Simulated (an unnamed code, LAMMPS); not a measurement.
# Settings and their price: Al2O3 with crystalline order left by the classical run (125 atoms)

Density of this cell: 3.05 g/cm³. The cell holds 125 atoms: 50 Al and 75 O. Cell: a = 11.154 Å, b = 11.154 Å, c = 11.154 Å, α = 90.0°, β = 90.0°, γ = 90.0°. 125 atoms (50 Al, 75 O) placed at random at 3.05 g/cm³, melted at 4500 K for 20 ps at fixed volume with the Morse and Coulomb pair potential with partial charges (Pedone, Malavasi, Menziani, Cormack and Segre, J. Phys. Chem. B 110, 11780 (2006)). Quenched from 4500 K to 300 K at 10 K/ps and fixed volume, held 5 ps.

Geometry: as built.

Reference run: Kohn-Sham DFT, PBE, PAW (set soft_2), plane waves (unnamed code), cutoff 420 eV, Γ point, fixed occupations.

- r.m.s. force component: 0.9275 eV/Å
- pressure: -1.572 GPa
- gap (highest filled to lowest empty level): 2.97 eV
- SCF cycles: 10
- time: 5.2 s on 8 threads of AMD EPYC 9R45, shared host

Variants, in no order:
A. cutoff 350 eV
B. own harder PAW set (930 eV)
C. functional BLYP
D. r2SCAN+rVV10 (500 eV)
E. k-mesh 2×2×2

**Question.** Rank the variants by how far their forces lie from the reference's, least first.

E, B, A, C, D.

```
                       variant  Δ force, r.m.s. (meV/Å)  share of r.m.s. force (%)
               E. k-mesh 2×2×2                     1.80                      0.194
B. own harder PAW set (930 eV)                     5.04                      0.544
              A. cutoff 350 eV                     10.4                       1.12
            C. functional BLYP                     40.3                       4.35
      D. r2SCAN+rVV10 (500 eV)                     64.6                       6.97
```

[Logs are printed without paths, hosts, clocks, repeated set-up lines and the standing remarks that a program may print on its own settings, such as how far it seeks lower states.]

[Hosts, paths, dates, database ids (printed as entryN), source tags and the programs' standing remarks are cut or masked in the printed files.]
